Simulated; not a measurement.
# ScF (model structure): what the settings do to the optical spectrum

Aim: to see which settings the spectrum of ScF (model structure) depends on, and what each costs. The cell was made here by substitution or stacking, whether or not such a phase is known.

Program: an electronic-structure code. Level of theory: DFT, PBE, plane-wave PAW, default files, scalar-relativistic, independent-particle optical response without local fields. Results are calculated unless marked as measured.

Report form: the programs' logs are mostly left out.

### 1. Set-up

The cell holds 4 atoms: 2 Sc and 2 F. Cell: a = 2.956 Å, b = 2.956 Å, c = 33.675 Å, α = 90.0°, β = 90.0°, γ = 60.0°. All Cl replaced by F in a single layer of ScCl. Vacuum lies along c. The height across the vacuum is the one that the program set for its solve, not the one typed.

### 2. Relaxation

The structure was built or cut out here, so it is relaxed before any spectrum is computed.

This step: DFT, PBE, plane-wave PAW, default files, scalar-relativistic, relaxation.

The input, input.yaml:

```yaml
crystal:
  lattice:
    - [2.95588051, 0.0, 0.0]
    - [1.47794026, 2.55986762, 0.0]
    - [0.0, 0.0, 21.801412]
  atoms:
    - { symbol: Sc, position: [0.66666667, 0.66666667, 0.45095699] }
    - { symbol: Sc, position: [0.33333333, 0.33333333, 0.54904301] }
    - { symbol: F, position: [0.0, 0.0, 0.38675966] }
    - { symbol: F, position: [0.0, 0.0, 0.61324034] }
  periodic: [true, true, false]
kpoints:
  mp_grid: { grid: [10, 10, 1] }
scf:
  occupations: { method: fermi_dirac, width: 0.05 }
hamiltonian:
  xc: pbe
  pseudopotentials: { kind: paw }
output:
  forces: true
  stress: true
relax:
  f_tol: 0.02
  max_steps: 50
  cell: {}
```

The run is started by

```
$ dft run input.yaml --threads 4 --pin off --max-ram 8192MiB --backend cpu --events-out ev --progress --plain --runs-dir out
```

Elapsed: 19 s, on 4 threads of Intel Xeon Platinum 8488C (Sapphire Rapids), shared host; peak memory 0.71 GiB; 67 s of CPU time.

With the open boundary the program solves in a cell lengthened to 33.7 Å along the normal; volumes below are of that cell.

The steps of the relaxation:

```
step  energy less that of the first step (eV)  largest force component (eV/Å)  volume (Å³)
   1                                   0.0000                          4.2557       254.81
   2                                  -1.0965                          0.2231       267.32
   3                                  -1.3717                          0.2628       285.35
   4                                  -1.4756                          0.1463       306.15
   5                                  -1.4776                          0.0564       306.01
   6                                  -1.4779                          0.0092       306.05
  7*                                  -1.5931                          0.0053       306.05
   8                                  -1.6117                          0.0129       314.91
   9                                  -1.6111                          0.0096       318.41
  10                                  -1.6113                          0.0008       318.09
 11*                                  -1.6194                          0.0005       318.09
  12                                  -1.6193                          0.0003       318.46
 13*                                  -1.6194                          0.0003       318.46
```

Relaxation steps marked * repeat the geometry before them on a plane-wave basis chosen anew for their cell, so energy and pressure can jump there.

The run keeps the 12 symmetry operations that it works with, so distortions that break them were not tested.

```
cell as run  before  after   change
      a (Å)   2.956  3.304  +11.8 %
      b (Å)   2.956  3.304  +11.8 %
```

The atoms that moved most (Å, along periodic axes as changes of fractional coordinates times the final cell, across vacuum about the mean position):

```
atom     dx     dy      dz  length
 Sc1  0.000  0.000  -0.205   0.205
 Sc2  0.000  0.000   0.205   0.205
  F3  0.000  0.000   0.103   0.103
  F4  0.000  0.000  -0.103   0.103
```

The relaxation ends with a largest force component of 2.6e-4 eV/Å.

### 3. Spectrum

With the density converged, the vertical transitions are summed over the zone.

This step: DFT, PBE, plane-wave PAW, default files, scalar-relativistic, independent-particle optical response without local fields.

The input, input.yaml:

```yaml
crystal:
  lattice:
    - [3.3044954065, -3.2e-09, 0.0]
    - [1.652247706, 2.8617769671, 0.0]
    - [0.0, 0.0, 19.73]
  atoms:
    - { symbol: Sc, position: [0.6666666667, 0.6666666667, 0.4354046555] }
    - { symbol: Sc, position: [0.3333333333, 0.3333333333, 0.5645953445] }
    - { symbol: F, position: [0.0, 0.0, 0.3801082762] }
    - { symbol: F, position: [0.0, 0.0, 0.6198917238] }
kpoints:
  mp_grid: { grid: [12, 12, 1] }
scf:
  occupations: { method: fermi_dirac, width: 0.05 }
hamiltonian:
  xc: pbe
  pseudopotentials: { kind: paw }
output:
  optics:
    e_range: [0, 15]
    de: 0.05
    sigma: 0.1
    drude_damping: 0.05
    nscf_kmesh: { grid: [21, 21, 1] }
    bands: { spectra_wanted_up_to: 15 }
```

It took 34 s on 4 threads; peak memory 1.4 GiB.

Numbers from this step:

```
strongest absorbance peak                           : 9.891 eV
peak absorbance                                     : 11.41 %
bands summed                                        : 68
spectra valid up to                                 : 21.13 eV
program's estimate of the k-sum error in Im epsilon : 0.32 %
electrons in the f-sum                              : 18.55
```

The absorbance of the free sheet, E ∥ x or y has structure finer than the step of the table below, so its rows give means over 0.25 eV, whole bins alone (the curve runs from 0.3 to 15 eV). Peaks (eV: height): 2.100: 8.41, 3.250: 8.33, 4.850: 10.4, 7.350: 6.11, 8.800: 8.48, 9.900: 11.4, 11.000: 10.3.

Table of absorbance of the free sheet, E ∥ x or y by photon energy; means over each step:

```
photon energy (eV)  absorbance of the free sheet, E ∥ x or y (%)
              0.50                                         0.761
              0.75                                         0.202
              1.00                                         0.163
              1.25                                         0.386
              1.50                                          1.01
              1.75                                          2.06
              2.00                                          6.36
              2.25                                          5.34
              2.50                                          4.26
              2.75                                          5.59
              3.00                                          7.07
              3.25                                          8.21
              3.50                                          5.01
              3.75                                          3.41
              4.00                                          4.95
              4.25                                          4.54
              4.50                                          4.14
              4.75                                          8.75
              5.00                                          8.38
              5.25                                          5.78
              5.50                                          5.06
              5.75                                          4.30
              6.00                                          4.81
              6.25                                          2.99
              6.50                                          2.25
              6.75                                          1.99
              7.00                                          2.64
              7.25                                          4.96
              7.50                                          4.85
              7.75                                          5.40
              8.00                                          4.75
              8.25                                          4.00
              8.50                                          5.56
              8.75                                          7.66
              9.00                                          7.53
              9.25                                          6.82
              9.50                                          6.45
              9.75                                          10.2
             10.00                                          11.1
             10.25                                          10.3
             10.50                                          8.17
             10.75                                          7.87
             11.00                                          9.43
             11.25                                          4.99
             11.50                                          4.54
             11.75                                          3.48
             12.00                                          2.56
             12.25                                          2.48
             12.50                                          2.85
             12.75                                          2.55
             13.00                                          2.31
             13.25                                          2.17
             13.50                                          2.07
             13.75                                          2.10
             14.00                                          1.93
             14.25                                          1.83
             14.50                                          2.01
             14.75                                          2.82
```

### 4. Coarser mesh, 12×12×1

A change of the response mesh tests the sum over the zone.

Changes to input.yaml since step 3:

```diff
@@ -23,3 +23,3 @@
     drude_damping: 0.05
-    nscf_kmesh: { grid: [21, 21, 1] }
+    nscf_kmesh: { grid: [12, 12, 1] }
     bands: { spectra_wanted_up_to: 15 }
```

Wall time 15 s (4 threads); peak memory 1.5 GiB; 56 s of CPU time.

Read-outs, printed or worked out from the files:

```
peak absorbance                                     : 11.40 %
program's estimate of the k-sum error in Im epsilon : 0.16 %
```

The absorbance of the free sheet has structure finer than the step of the table below, so its rows give means over 0.5 eV, whole bins alone (the curve runs from 0.3 to 15 eV). Peaks (eV: height): base run 2.10: 8.41, 3.25: 8.33, 4.85: 10.4, 7.35: 6.11, 8.80: 8.48, 9.90: 11.4, 11.00: 10.3; coarser mesh, 12×12×1 2.10: 8.42, 3.25: 8.33, 4.85: 10.4, 7.35: 6.11, 8.80: 8.48, 9.90: 11.4, 11.00: 10.3.

The runs together. Table of absorbance of the free sheet by photon energy; means over each step:

```
photon energy (eV)  base run (%)  coarser mesh, 12×12×1 (%)
               1.0         0.193                      0.193
               1.5         0.999                      0.999
               2.0          5.46                       5.46
               2.5          4.53                       4.53
               3.0          7.05                       7.05
               3.5          5.27                       5.27
               4.0          4.69                       4.68
               4.5          4.97                       4.97
               5.0          8.36                       8.36
               5.5          4.87                       4.87
               6.0          4.30                       4.30
               6.5          2.26                       2.27
               7.0          2.85                       2.85
               7.5          5.18                       5.18
               8.0          4.77                       4.77
               8.5          5.55                       5.55
               9.0          7.73                       7.73
               9.5          7.08                       7.08
              10.0          11.0                       11.0
              10.5          8.32                       8.32
              11.0          8.22                       8.22
              11.5          4.40                       4.40
              12.0          2.65                       2.65
              12.5          2.74                       2.74
              13.0          2.31                       2.31
              13.5          2.09                       2.09
              14.0          1.95                       1.95
              14.5          2.12                       2.11
```

The strongest peak stays at 9.89 eV, in 45 % of the base run's time.

### 5. Settings drawn wide

A setting or two is moved away from the usual value to see whether the spectrum cares.

Changes to input.yaml since step 4:

```diff
@@ -14,2 +14,3 @@
   occupations: { method: fermi_dirac, width: 0.05 }
+  eigensolver: { kind: davidson }
 hamiltonian:
@@ -23,3 +24,6 @@
     drude_damping: 0.05
-    nscf_kmesh: { grid: [12, 12, 1] }
+    nscf_kmesh: { grid: [21, 21, 1] }
     bands: { spectra_wanted_up_to: 15 }
+basis:
+  xc_grid: 3
+  precision: f64
```

The job ended after 32 s (4 threads; peak memory 1.4 GiB).

Numbers from this step:

* strongest absorbance peak: 9.888 eV
* peak absorbance: 11.42 %
* spectra valid up to: 21.14 eV
* program's estimate of the k-sum error in Im epsilon: 0.33 %

The absorbance of the free sheet has structure finer than the step of the table below, so its rows give means over 0.5 eV, whole bins alone (the curve runs from 0.3 to 15 eV). Peaks (eV: height): base run 2.10: 8.41, 3.25: 8.33, 4.85: 10.4, 7.35: 6.11, 8.80: 8.48, 9.90: 11.4, 11.00: 10.3; settings drawn wide 2.10: 8.41, 3.25: 8.33, 4.85: 10.4, 7.35: 6.12, 8.80: 8.47, 9.90: 11.4, 11.00: 10.3.

The runs together. The absorbance of the free sheet by photon energy; means over each step:

```
photon energy (eV)  base run (%)  settings drawn wide (%)
               1.0         0.193                    0.193
               1.5         0.999                    0.999
               2.0          5.46                     5.46
               2.5          4.53                     4.53
               3.0          7.05                     7.05
               3.5          5.27                     5.27
               4.0          4.69                     4.69
               4.5          4.97                     4.97
               5.0          8.36                     8.36
               5.5          4.87                     4.87
               6.0          4.30                     4.33
               6.5          2.26                     2.23
               7.0          2.85                     2.85
               7.5          5.18                     5.16
               8.0          4.77                     4.81
               8.5          5.55                     5.53
               9.0          7.73                     7.74
               9.5          7.08                     7.08
              10.0          11.0                     11.0
              10.5          8.32                     8.31
              11.0          8.22                     8.23
              11.5          4.40                     4.41
              12.0          2.65                     2.65
              12.5          2.74                     2.73
              13.0          2.31                     2.30
              13.5          2.09                     2.09
              14.0          1.95                     1.95
              14.5          2.12                     2.10
```

The strongest peak stays at 9.89 eV, at about the same cost.

### 6. A changed input

In this try the input is made faulty on purpose, to show what that does.

Changes to input.yaml since step 5:

```diff
@@ -14,3 +14,3 @@
   occupations: { method: fermi_dirac, width: 0.05 }
-  eigensolver: { kind: davidson }
+  max_iter: 60
 hamiltonian:
@@ -26,4 +26,2 @@
     bands: { spectra_wanted_up_to: 15 }
-basis:
-  xc_grid: 3
-  precision: f64
+    scheme: cold
```

Elapsed: 0.02 s, on 4 threads; peak memory 0.032 GiB.

The run ended with an error.

The fault put into the input: cold smearing asked as the line shape (output.optics.scheme = "cold").

The cure is to go back to the base run's input.

[end of part 1 of 2]

[Logs are printed without paths, hosts, clocks, repeated set-up lines and the standing remarks that a program may print on its own settings, such as how far it seeks lower states.]

[Hosts, paths, dates, database ids (printed as entryN), source tags and the programs' standing remarks are cut or masked in the printed files.]
